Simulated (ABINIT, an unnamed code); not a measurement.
K2LiAlH6 (Fm-3m), treated twice.

```xyz
10
Lattice="0.0000 3.8803 3.8803 3.8803 0.0000 3.8803 3.8803 3.8803 0.0000" Properties=species:S:1:pos:R:3 pbc="T T T"
K     5.8205    5.8205    5.8205
K     1.9402    1.9402    1.9402
Li    3.8803    3.8803    3.8803
Al    0.0000    0.0000    0.0000
H     1.7686    3.8803    3.8803
H     3.8803    5.9921    3.8803
H     5.9921    3.8803    3.8803
H     3.8803    1.7686    3.8803
H     3.8803    3.8803    1.7686
H     3.8803    3.8803    5.9921
```

The cell and positions are those that the Materials Project relaxed with its own functionals (PBE, PBE+U or r2SCAN), kept fixed.

The first (ABINIT, G0W0 on LDA, norm-conserving files, 2×2×2 mesh, 92 bands, screening to 114.3 eV, Godby-Needs plasmon pole) moved the gap on the mesh from 2.15 eV to 4.10 eV.

**Question.** What gap does the second give (ABINIT, G0W0 on LDA, norm-conserving files, 2×2×2 mesh, 92 bands, screening to 114.3 eV, contour deformation)?

4.08 eV, that is −0.03 eV from the first. These two treatments agree here; that need not hold for other pole counts or grids.

In the G0W0 run levels were corrected at 2 k points alone, so a gap called «on the mesh» is the least over those, and an edge elsewhere would be missed.

The 2×2×2 mesh is coarse for this cell, which bears on the long-range parts of exchange and screening.

Wall times in the study that this comes from, which may hold more runs than are used here (ABINIT, LDA, K2LiAlH6, 10 atoms, cutoff 33 Ha), all on 1 thread of Arm Neoverse V2, shared host:

| run | k-mesh | bands | screening cutoff | frequencies | wall time |
| --- | --- | --- | --- | --- | --- |
| SCF | 6×6×6 | – | – | – | 91 s |
| states at fixed density | 2×2×2 | 224 | – | – | 2.9 min |
| screening | 2×2×2 | 92 | 4.2 Ha | plasmon pole | 29 s |
| G0W0 self-energy | 2×2×2 | 92 | 4.2 Ha | plasmon pole | 20 s |
| screening | 2×2×2 | 92 | 4.2 Ha | – | 37 s |
| G0W0 self-energy | 2×2×2 | 92 | 4.2 Ha | contour deformation | 14 s |

Each time is that of one step. Some steps read the files of earlier runs, which need not all be listed here.

[Paths, hosts, dates, memory and timing lines, banners, echoed tables and standing remarks are left out of the program output.]

[Logs are printed without paths, hosts, clocks, repeated set-up lines and the standing remarks that a program may print on its own settings, such as how far it seeks lower states.]

[Runs of the session that timed out or met a known fault of the program may be left out.]

[Hosts, paths, dates, database ids (printed as entryN), source tags and the programs' standing remarks are cut or masked in the printed files.]

[G0W0 gaps are taken among the corrected bands and points alone; a level outside them can change the order at an edge.]

[Where the unnamed code stands beside ABINIT at settings called matched, ABINIT's density can come from a denser mesh and the files from another edition; pairs whose starting gaps differed by over 0.03 eV were left out, so agreement reads better than it is.]
